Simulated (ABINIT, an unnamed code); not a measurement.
# Do two plane-wave codes agree on MgO2 (R-3m)?, part 2 of 2

Aim: repeat a many-body step on MgO2 (R-3m) in a second program.

ABINIT 10.8.3 and the unnamed code; LDA and many-body steps on it, plane waves. Known limits of the many-body steps: not at the basis limit; coarse k mesh.

So far. Step 3 (Screening, 4×4×4 mesh, 48 bands, screening to 141.5 eV): Local fields lower ε∞ by 9 %. On a Γ-centred mesh this coarse the value itself is usually too large, while a short band sum pulls it down. Step 4 (ABINIT, norm-conserving, Godby-Needs plasmon pole): The gap on the mesh goes from 2.14 eV to 5.01 eV, a correction of +2.88 eV.

### Step 6. ABINIT, norm-conserving, contour deformation

This step: G0W0 on LDA, plane waves, norm-conserving pseudopotentials.

File run.abi:

```
acell 3*1.0 Angstrom
rprim 
  1.604761016024 0.926509204586 3.493978874900
  -1.604761016024 0.926509204586 3.493978874900
  0.000000000000 -1.853018409173 3.493978874900
ntypat 2
znucl 12 8
natom 3
typat 1 2 2
xred 
  0.000000000000 0.000000000000 0.000000000000
  0.428786000000 0.428786000000 0.428786000000
  0.571214000000 0.571214000000 0.571214000000
pp_dirpath "pseudos"
pseudos "Mg.upf, O.upf"
ecut 38
ngkpt 4 4 4
nshiftk 1
shiftk 0 0 0
kptopt 1
chksymbreak 0
istwfk *1
occopt 1
irdwfk 1
optdriver 4
nband 48
gwcalctyp 2
ecutsigx 38
symsigma 1
nkptgw 2
kptgw 
  0.5000000000 0.5000000000 0.5000000000
  0.0000000000 0.0000000000 0.0000000000
bdgw 
  10 13
  10 13
ecuteps 5.2
irdscr 1
indata_prefix "in"
outdata_prefix "out"
tmpdata_prefix "tmp"
```

Command:

```sh
> OMP_NUM_THREADS=1 mpirun -n 4 abinit run.abi > log
```

Numbers of over 12 decimals in the logs are rounded to 6 here.

Output:

```text
.Version 10.8.3 of ABINIT. v10.8.2 released Aug 2026.

 Symmetries : space group R-3 m (#166); Bravais hR (rhombohedral)
[... echo of the input left out ...]
== DATASET  1 ==================================================================
-   mpi_nproc: 4, omp_nthreads: 1 (-1 if OMP is not activated)

--- !DatasetInfo
iteration_state: {dtset: 1, }
dimensions: {natom: 3, nkpt: 13, mband: 48, nsppol: 1, nspinor: 1, nspden: 1, mpw: 2370, }
cutoff_energies: {ecut:  38.0, pawecutdg:  -1.0, }
electrons: {nelect:   2.20000000E+01, charge:   0.00000000E+00, occopt:   1.00000000E+00, tsmear:   1.00000000E-02, }

 SIGMA: Calculation of the GW corrections

 Based on a program developped by R.W. Godby, V. Olevano, G. Onida, and L. Reining.
 Incorporated in ABINIT by V. Olevano, G.-M. Rignanese, and M. Torrent.
.Using double precision arithmetic ; gwpc =  8

[... cell and pseudopotentials left out ...]
--------------------------------------------------------------------------------

 ==== K-mesh for the wavefunctions ====
 Number of points in the irreducible wedge :    13
[... list of points left out ...]
 Together with 12 symmetry operations and time-reversal symmetry
 yields    64 points in the full Brillouin Zone.

 ==== Q-mesh for screening function ====
 Number of points in the irreducible wedge :    13
[... list of points left out ...]
 Together with 12 symmetry operations and time-reversal symmetry
 yields    64 points in the full Brillouin Zone.

 vcoul_init : cutoff-mode = AUXILIARY_FUNCTION
 q-points for optical limit:   1
     1)      0.000010    0.000020    0.000030
 setmesh: FFT mesh size selected  =    45x   45x   45
          total number of points  =        91125

 Number of electrons calculated from density =   22.0000; Expected =   22.0000
[...]
number of omega for Sigma on real axis              0
 max omega for Sigma on real axis  [eV]           0.00
 zcut for avoiding poles [eV]                     0.10

 EPSILON^-1 parameters (SCR file):
 dimension of the eps^-1 matrix on file            109
 dimension of the eps^-1 matrix used               109
 number of plane-waves for wavefunctions          2365
 number of bands                                    48
 number of q-points in IBZ                          13
 number of frequencies                              24
 number of real frequencies                         16
 number of imag frequencies                          8

 matrix elements of self-energy operator (all in [eV])

 Perturbative Calculation

--- !SelfEnergy_ee
iteration_state: {dtset: 1, }
kpoint     : [   0.500,    0.500,    0.500, ]
spin       : 1
KS_gap     :    2.137
QP_gap     :    4.903
Delta_QP_KS:    2.766
data: !SigmaeeData |
     Band     E0 <VxcDFT>   SigX SigC(E0)      Z dSigC/dE  Sig(E)    E-E0       E
       10   3.180 -20.478 -26.426   4.819   0.748  -0.336 -21.323  -0.845   2.334
       10   0.000   0.000   0.000   0.000   0.000   0.000   0.000   0.000   0.000
       11   3.180 -20.478 -26.426   4.819   0.748  -0.336 -21.323  -0.845   2.334
[...]
--- !SelfEnergy_ee
iteration_state: {dtset: 1, }
kpoint     : [   0.000,    0.000,    0.000, ]
spin       : 1
KS_gap     :    5.188
QP_gap     :    7.500
Delta_QP_KS:    2.313
data: !SigmaeeData |
     Band     E0 <VxcDFT>   SigX SigC(E0)      Z dSigC/dE  Sig(E)    E-E0       E
[...]
13   7.794 -20.079 -12.512  -4.444   0.683  -0.464 -17.946   2.133   9.927
       13   0.000   0.000   0.000   0.044   0.000   0.000   0.030   0.030   0.030

== END DATASET(S) ==============================================================
================================================================================

 -outvars: echo values of variables after computation  --------
           etotal      0.0000000000E+00
            nband          48
             nkpt          13
          spgroup         166
 [... the other variables as echoed above ...]

 Calculation completed.
```

This step gave:

```
G0W0 gap on the points computed              : 4.903 eV
starting gap on the mesh                     : 2.137 eV
k of the valence top                         : 0.5, 0.5, 0.5
k of the conduction bottom                   : 0.5, 0.5, 0.5
Z at the valence top                         : 0.748
Z at the conduction bottom                   : 0.772
least direct G0W0 gap on the computed points : 4.903 eV
```

Against G0W0 in ABINIT (4×4×4 mesh, 48 bands, screening to 141.5 eV, Godby-Needs plasmon pole), the gap moves by −0.109 eV.

### Step 7. The unnamed code, norm-conserving, Godby-Needs plasmon pole

This step: unnamed code; G0W0 on LDA, plane waves, norm-conserving pseudopotentials.

G0W0 replaces the xc potential by the self-energy, built once from these orbitals. Only a window of levels is corrected, while the sums run over the empty bands that the input names.

File input.yaml:

```yaml
crystal:
  lattice:
    - [1.604761016, 0.9265092046, 3.4939788749]
    - [-1.604761016, 0.9265092046, 3.4939788749]
    - [0.0, -1.8530184092, 3.4939788749]
  atoms:
    - { symbol: Mg, position: [0.0, 0.0, 0.0] }
    - { symbol: O, position: [0.428786, 0.428786, 0.428786] }
    - { symbol: O, position: [0.571214, 0.571214, 0.571214] }
kpoints:
  mp_grid: { grid: [4, 4, 4] }
hamiltonian:
  xc: lda
  pseudopotentials: { kind: nc, accuracy: standard }
scf:
  occupations: { method: fixed }
gw:
  n_empty_bands: 37
  ecut_chi: 141.5
  qp_bands: [v2, c2]
  qp_kpoints: [[0.5, 0.5, 0.5], [0.0, 0.0, 0.0]]
  screening: { model: godby_needs }
  pair_densities: pseudo
  plasmon_pole_fit_frequency: 31.1963
basis:
  ecutwfc: 1034.03
```

Command:

```sh
> dft run input.yaml --threads 4 --pin off --max-ram 7372MiB --backend cpu --events-out ev --progress --plain --runs-dir out
```

Output:

```text
Warning: basis.ecutwfc = 1034.03 eV is below the records' recommended 1142.878222 eV, and the density's cutoff is lower with it unless basis.ecutrho_ratio is high enough to keep the records' density cutoff: compare with a run at a higher cutoff
Engine: dft, aarch64-unknown-linux-gnu
Pseudopotentials: kind: nc
Pseudopotential: Mg, nc, valence charge 10, recommended cutoff 1142.878222 eV (normal), Mg.nc.paw (PseudoDojo's, or run here from an input of PseudoDojo's; its table is named by hamiltonian.pseudopotentials.accuracy)
Pseudopotential: O, nc, valence charge 6, recommended cutoff 1142.878222 eV (normal), O.nc.paw (PseudoDojo's, or run here from an input of PseudoDojo's; its table is named by hamiltonian.pseudopotentials.accuracy)
Functional definition: SPW92
  exchange = slater_x
  correlation = pw_c
Crystal: 3 atoms, lattice volume = 31.170 Å³
Basis set: ecut = 1034.03 eV, 2365 PW (Γ)
Bands: 15, of which v1, the nominal top of the filled ones, is band 11 counted from 1 (10 counted from 0)
Symmetry: 12 space group operations
Space group: R-3m (ITA 166), of the structure as read, at distance tolerance 3.1e-5 Å
k-points: 13 of 64
Non-local potential: Mg, projectors of the file, l = 0: 2, l = 1: 2
Non-local potential: O, projectors of the file, l = 0: 2, l = 1: 2, l = 2: 1
Initial density: superposition of atomic densities (chi_scale 0.1, normalization cell, long waves kept (reshape's long-wave potential 0.01 eV rms))
Initial wavefunctions: pseudopotential atomic-orbital guess
Functional: x = slater, c = lda
SCF iter   1: F=—  HF=-2514.027561 eV  |F-HF|=—  |Δ(HF+E_count)|=         —  Δρ=1.58e-1  dr2=4.01e0  ethr=3.10e-3  ⟨swp⟩=5.2  Hψ=926  notcnv=0  defer=25
preconditioner: auto → none  [insulator: Δε(μ)=2.875 eV  Ē_g=15.733 eV  n_scr=14 (ndim 8)  ℏωp=24.9 eV  f_vac=0.000  ε∞_Penn≈3.5]
SCF iter   2: F=—  HF=-2512.277060 eV  |F-HF|=—  |Δ(HF+E_count)|=    1.75e0  Δρ=6.66e-2  dr2=4.68e-1  ethr=3.10e-3  ⟨swp⟩=3.0  Hψ=505  notcnv=0  defer=25
SCF iter   3: F=—  HF=-2512.117801 eV  |F-HF|=—  |Δ(HF+E_count)|=   1.59e-1  Δρ=2.41e-2  dr2=6.33e-2  ethr=2.13e-3  ⟨swp⟩=2.5  Hψ=304  notcnv=0  defer=26
SCF iter   4: F=—  HF=-2512.095146 eV  |F-HF|=—  |Δ(HF+E_count)|=   2.27e-2  Δρ=6.72e-3  dr2=3.45e-3  ethr=2.88e-4  ⟨swp⟩=2.5  Hψ=408  notcnv=0  defer=26
SCF iter   5: F=—  HF=-2512.094339 eV  |F-HF|=—  |Δ(HF+E_count)|=   8.07e-4  Δρ=8.24e-4  dr2=4.13e-5  ethr=1.57e-5  ⟨swp⟩=2.3  Hψ=286  notcnv=0  defer=26
SCF iter   6: F=—  HF=-2512.094341 eV  |F-HF|=—  |Δ(HF+E_count)|=   1.21e-6  Δρ=1.28e-4  dr2=1.45e-6  ethr=1.88e-7  ⟨swp⟩=2.9  Hψ=368  notcnv=0  defer=23
SCF iter   7: F=-2512.094341 eV  HF=-2512.094341 eV  |F-HF|=8.54e-9  |Δ(HF+E_count)|=   4.37e-7  Δρ=1.14e-5  dr2=1.42e-8  ethr=4.55e-10  ⟨swp⟩=6.2  Hψ=876  notcnv=0
SCF 1 converged in 7 iterations: F = -2512.094341 eV  dr2 = 1.42e-8
NSCF: frozen V_eff on 13 k-points
G₀W₀ screening: q 1/13
[... further progress lines ...]
NSCF: frozen V_eff on 1 k-points
NSCF: frozen V_eff on 1 k-points
[...]
SCF converged after 7 iterations
Free energy (F): -2512.094341 eV
Harris-Foulkes:  -2512.094341 eV  (|F-HF|=8.54e-9)
Internal energy: -2512.094341 eV  (E = F + TS)
E sigma→0 (E₀):  -2512.094341 eV
Fermi energy:    6.001545 eV
--- Per-component energies (eV) ---
  E_band       = -360.503925
  E_kinetic    = 1518.437026
  E_local      = -2216.402031  (includes V_loc(G=0)·N_el)
  E_nonlocal   = -636.494124
  E_hartree    = 750.980728
  E_xc         = -433.274222
  E_vxc        = -528.011449  (∫ρ·V_xc dr)
  E_ewald      = -1495.341718
  E_smearing   = -0.000000  (= −TS)
  E_closure    = -0.000000  (closes the sum)
  Σ components = -2512.094341   (vs F -2512.094341, Δ=0.00e0)
--- Band table (eV; the first three rows and the last of 13) ---
  k-point 0: bands = [... 7 lower, 2.6843, 2.6843, 5.1997, 5.1997, 10.3851, 10.6153, 17.8300, 19.6565]
  k-point 1: bands = [... 7 lower, 1.3103, 2.5108, 4.9190, 4.9615, 10.3595, 12.4174, 17.4898, 18.0972]
  k-point 2: bands = [... 7 lower, -0.0820, 2.3482, 4.7331, 4.8699, 9.9731, 14.3819, 15.9235, 18.2964]
  k-point 12: bands = [... 7 lower, 2.1675, 2.1675, 6.0015, 6.0015, 8.1368, 10.7305, 15.1317, 19.8866]
--- G₀W₀: ω_p = 31.1963 eV, 64 q-points, 37 empty bands' worth ---
  eigenvalues of the whole cell's RPA ε∞ on this k-mesh (on a slab, of 1 + 4πα/V) = 2.9486, 2.9486, 4.2362; static W/v taken at q = 0 is 0.304814
  GN-PPA: 326664/915831 pairs with Re ω̃² < 0 across q-mesh
    ik  band        ε_KS         Σx   Σc(E_QP)       V_xc       Z   E_QP_lin       E_QP  E_QP is
     0    10      5.1997   -25.9166     5.2414   -19.5826  0.7899     4.0985     4.1071  root
     0    11      5.1997   -25.9166     5.2414   -19.5826  0.7899     4.0985     4.1071  root
     0    12     10.3851    -6.2903    -3.7509   -11.4336  0.8520    11.7848    11.7775  root
     0    13     10.6153   -12.5142    -5.0459   -20.0778  0.7790    13.1400    13.1331  root
    12    10      6.0015   -26.5838     5.1383   -20.4771  0.7919     5.0269     5.0331  root
    12    11      6.0015   -26.5838     5.1383   -20.4771  0.7919     5.0269     5.0331  root
    12    12      8.1368   -12.1474    -3.9532   -18.0936  0.8066    10.1493    10.1298  root
    12    13     10.7305    -4.4224    -3.9083    -9.7107  0.8617    12.1194    12.1104  root
```

Run time: 3.9 s. Hardware: 4 threads; peak memory 0.3 GiB; 14 s of CPU time.

Numbers from this step:

```yaml
g0w0_gap_on_the_points_computed: 5.097 eV
starting_gap_on_the_mesh: 2.135 eV
z_at_the_valence_top: 0.7919
z_at_the_conduction_bottom: 0.8066
k_of_the_valence_top: -0.5, -0.5, -0.5
k_of_the_conduction_bottom: -0.5, -0.5, -0.5
gap_by_the_linearised_equation: 5.122 eV
```

Against G0W0 in ABINIT (4×4×4 mesh, 48 bands, screening to 141.5 eV, Godby-Needs plasmon pole), the gap moves by +0.085 eV.

### Step 8. The unnamed code, PAW, contour deformation

This step: G0W0 on LDA, plane waves, PAW.

input.yaml, the sections that differ from step 7:

```yaml
hamiltonian:
  xc: lda
gw:
  n_empty_bands: 37
  ecut_chi: 141.5
  qp_bands: [v2, c2]
  qp_kpoints: [[0.5, 0.5, 0.5], [0.0, 0.0, 0.0]]
  screening: { model: contour_deformation }
# crystal, kpoints, scf: as in step 7
# basis: removed
```

Output:

```text
[...]
Crystal: 3 atoms, lattice volume = 31.170 Å³
Basis set: ecut = 420 eV, 617 PW (Γ)
Bands: 15, of which v1, the nominal top of the filled ones, is band 11 counted from 1 (10 counted from 0)
Symmetry: 12 space group operations
[...]
k-points: 13 of 64
[...]
SCF iter   1: F=—  HF=-3012.126741 eV  |F-HF|=—  |Δ(HF+E_count)|=         —  Δρ=1.68e-2  dr2=8.48e-2  ethr=1.77e-3  ⟨swp⟩=4.3  Hψ=924  notcnv=0  defer=21
[...]
SCF iter   6: F=-3012.096397 eV  HF=-3012.096397 eV  |F-HF|=2.87e-10  |Δ(HF+E_count)|=   4.17e-8  Δρ=2.34e-6  dr2=9.89e-10  ethr=2.76e-10  ⟨swp⟩=3.1  Hψ=767  notcnv=0
SCF 1 converged in 6 iterations: F = -3012.096397 eV  dr2 = 9.89e-10
[...]
NSCF: frozen V_eff on 13 k-points
G₀W₀ screening: q 1/13
[... further progress lines ...]
[...]
SCF converged after 6 iterations
Free energy (F): -3012.096397 eV
[...]
Internal energy: -3012.096397 eV  (E = F + TS)
E sigma→0 (E₀):  -3012.096397 eV
Fermi energy:    6.036684 eV
[...]
--- Band table (eV; the first three rows and the last of 13) ---
  k-point 0: bands = [... 7 lower, 2.7141, 2.7141, 5.2272, 5.2272, 10.3899, 10.7276, 17.8543, 19.6379]
  k-point 1: bands = [... 7 lower, 1.3367, 2.5388, 4.9479, 4.9914, 10.4662, 12.4315, 17.4920, 18.1057]
  k-point 2: bands = [... 7 lower, -0.0584, 2.3738, 4.7666, 4.9030, 10.0761, 14.3945, 15.9485, 18.2835]
  k-point 12: bands = [... 7 lower, 2.1915, 2.1915, 6.0367, 6.0367, 8.2218, 10.7524, 15.1649, 19.9047]
--- G₀W₀: contour deformation, 6 samples at zero and on the imaginary axis and 1 off it, 64 q-points, 37 empty bands' worth ---
[...]
`?` marks the rows in doubt; gw_qp.tsv's column doubts and the gw_qp event give each row's grounds
[...]
0    10      5.2272   -26.7732     5.2355   -20.7209  0.7421     4.3919     4.4103  root
     0    11      5.2272   -26.7732     5.2355   -20.7209  0.7421     4.3919     4.4103  root
     0    12     10.3899    -7.0377    -3.8071   -12.2859  0.8249    11.8821    11.8311  root
     0    13     10.7276   -13.6029    -5.9436   -21.6778  0.7177    13.3061    12.8589  root ?
    12    10      6.0367   -27.5987     5.0944   -21.7886  0.7512     5.3093     5.3210  root
    12    11      6.0367   -27.5987     5.0944   -21.7886  0.7512     5.3093     5.3210  root
    12    12      8.2218   -13.3642    -4.3144   -19.6815  0.7724    10.4109    10.2247  root ?
    12    13     10.7524    -4.9019    -3.9356   -10.2028  0.8320    12.1621    12.1176  root
```

The job ended after 2.3 s (4 threads; peak memory 0.26 GiB).

This step gave:

```yaml
g0w0_gap_on_the_points_computed: 4.904 eV
starting_gap_on_the_mesh: 2.185 eV
z_at_the_valence_top: 0.7512
z_at_the_conduction_bottom: 0.7724
k_of_the_valence_top: -0.5, -0.5, -0.5
k_of_the_conduction_bottom: -0.5, -0.5, -0.5
gap_by_the_linearised_equation: 5.102 eV
```

Against G0W0 in ABINIT (4×4×4 mesh, 48 bands, screening to 141.5 eV, contour deformation), the gap moves by +0.001 eV.

### Step 9. The unnamed code, norm-conserving, contour deformation

This step: G0W0 on LDA, plane waves, norm-conserving pseudopotentials.

input.yaml, as its differences from that of step 8:

```diff
@@ -13,2 +13,3 @@
   xc: lda
+  pseudopotentials: { kind: nc, accuracy: standard }
 scf:
@@ -21 +22,4 @@
   screening: { model: contour_deformation }
+  pair_densities: pseudo
+basis:
+  ecutwfc: 1034.03
```

Output:

```text
[...]
Crystal: 3 atoms, lattice volume = 31.170 Å³
Basis set: ecut = 1034.03 eV, 2365 PW (Γ)
Bands: 15, of which v1, the nominal top of the filled ones, is band 11 counted from 1 (10 counted from 0)
Symmetry: 12 space group operations
[...]
k-points: 13 of 64
[...]
0    13     10.6153   -12.5142    -5.5972   -20.0778  0.7150    12.8733    12.5817  root ?
    12    10      6.0015   -26.5838     5.1672   -20.4771  0.7503     5.0393     5.0620  root
    12    11      6.0015   -26.5838     5.1672   -20.4771  0.7503     5.0393     5.0620  root
    12    12      8.1368   -12.1474    -4.1459   -18.0936  0.7692    10.0569     9.9371  root ?
    12    13     10.7305    -4.4224    -3.9485    -9.7107  0.8303    12.1152    12.0702  root
[key lines of the parts left out:]
SCF converged after 7 iterations
Free energy (F): -2512.094341 eV
Fermi energy:    6.001545 eV
```

It took 4.2 s on 4 threads; peak memory 0.3 GiB.

This step gave:

```
G0W0 gap on the points computed : 4.875 eV
starting gap on the mesh        : 2.135 eV
k of the valence top            : -0.5, -0.5, -0.5
k of the conduction bottom      : -0.5, -0.5, -0.5
gap by the linearised equation  : 5.018 eV
```

Against G0W0 in ABINIT (4×4×4 mesh, 48 bands, screening to 141.5 eV, contour deformation), the gap moves by −0.028 eV.

### Step 10. Side by side

Times are wall times on the hardware named with each run, good to a factor of about two.

```tsv
run	mesh	bands	screening cutoff (eV)	DFT gap (eV)	gap on the mesh (eV)	direct (eV)	ε∞ used	time
ABINIT, norm-conserving, Godby-Needs plasmon pole	4×4×4	48	141.5	2.137	5.012	5.012	3.53	-
ABINIT, norm-conserving, contour deformation	4×4×4	48	141.5	2.137	4.903	4.903	3.57	-
unnamed code, norm-conserving, Godby-Needs plasmon pole	4×4×4	48	141.5	2.135	5.097	-	3.38	3.9 s
unnamed code, PAW, contour deformation	4×4×4	48	141.5	2.185	4.904	-	3.36	2.3 s
unnamed code, norm-conserving, contour deformation	4×4×4	48	141.5	2.135	4.875	-	3.38	4.2 s
```

### Step 11. Outcome

```json
{
  "ABINIT, norm-conserving, Godby-Needs plasmon pole": "5.012 eV",
  "ABINIT, norm-conserving, contour deformation": "4.903 eV",
  "unnamed code, norm-conserving, Godby-Needs plasmon pole": "5.097 eV",
  "unnamed code, PAW, contour deformation": "4.904 eV",
  "unnamed code, norm-conserving, contour deformation": "4.875 eV",
  "known limits": "not at the basis limit; coarse k mesh"
}
```

unnamed code, norm-conserving, Godby-Needs plasmon pole lies +0.085 eV from ABINIT, norm-conserving, Godby-Needs plasmon pole; the starts differ by −0.002 eV and the shifts by +0.086 eV. The unnamed code solves the quasiparticle equation for its root while ABINIT linearises it; linearised, the unnamed code gives 5.122 eV, +0.110 eV from ABINIT. The unnamed code, PAW, contour deformation lies +0.001 eV from ABINIT, norm-conserving, contour deformation; the starts differ by +0.048 eV and the shifts by −0.047 eV. The unnamed code solves the quasiparticle equation for its root while ABINIT linearises it; linearised, the unnamed code gives 5.102 eV, +0.199 eV from ABINIT. The unnamed code, norm-conserving, contour deformation lies −0.028 eV from ABINIT, norm-conserving, contour deformation; the starts differ by −0.002 eV and the shifts by −0.026 eV. The unnamed code solves the quasiparticle equation for its root while ABINIT linearises it; linearised, the unnamed code gives 5.018 eV, +0.115 eV from ABINIT. Rows with PAW differ in potentials and in the treatment of core-valence exchange; only pairs with norm-conserving files and the same frequency model test the programs themselves. The unnamed code builds its density on the GW mesh itself and its time holds the whole chain; ABINIT read a density from a denser mesh. Bands and cutoff are finite, so the gap is not at the basis limit. The miss can reach some tenths of an eV and take either sign; the mesh is an error of its own. In the G0W0 runs levels were corrected at 2 k points alone, so a gap called «on the mesh» is the least over those, and an edge elsewhere would be missed. The 4×4×4 mesh is coarse for this cell (its supercell is 16 Å along the shortest edge). The RPA ε∞ on it, from the LDA start, is 2.95 and 4.24; such meshes misread the long-range screening, most where the gap is narrow. The program marks a band-edge row as in doubt, so the gap is less sure than its digits.

[Paths, hosts, dates, memory and timing lines, banners, echoed tables and standing remarks are left out of the program output.]

[Logs are printed without paths, hosts, clocks, repeated set-up lines and the standing remarks that a program may print on its own settings, such as how far it seeks lower states.]

[Runs of the session that timed out or met a known fault of the program may be left out.]

[Hosts, paths, dates, database ids (printed as entryN), source tags and the programs' standing remarks are cut or masked in the printed files.]

[G0W0 gaps are taken among the corrected bands and points alone; a level outside them can change the order at an edge.]

[Where the unnamed code stands beside ABINIT at settings called matched, ABINIT's density can come from a denser mesh and the files from another edition; pairs whose starting gaps differed by over 0.03 eV were left out, so agreement reads better than it is.]
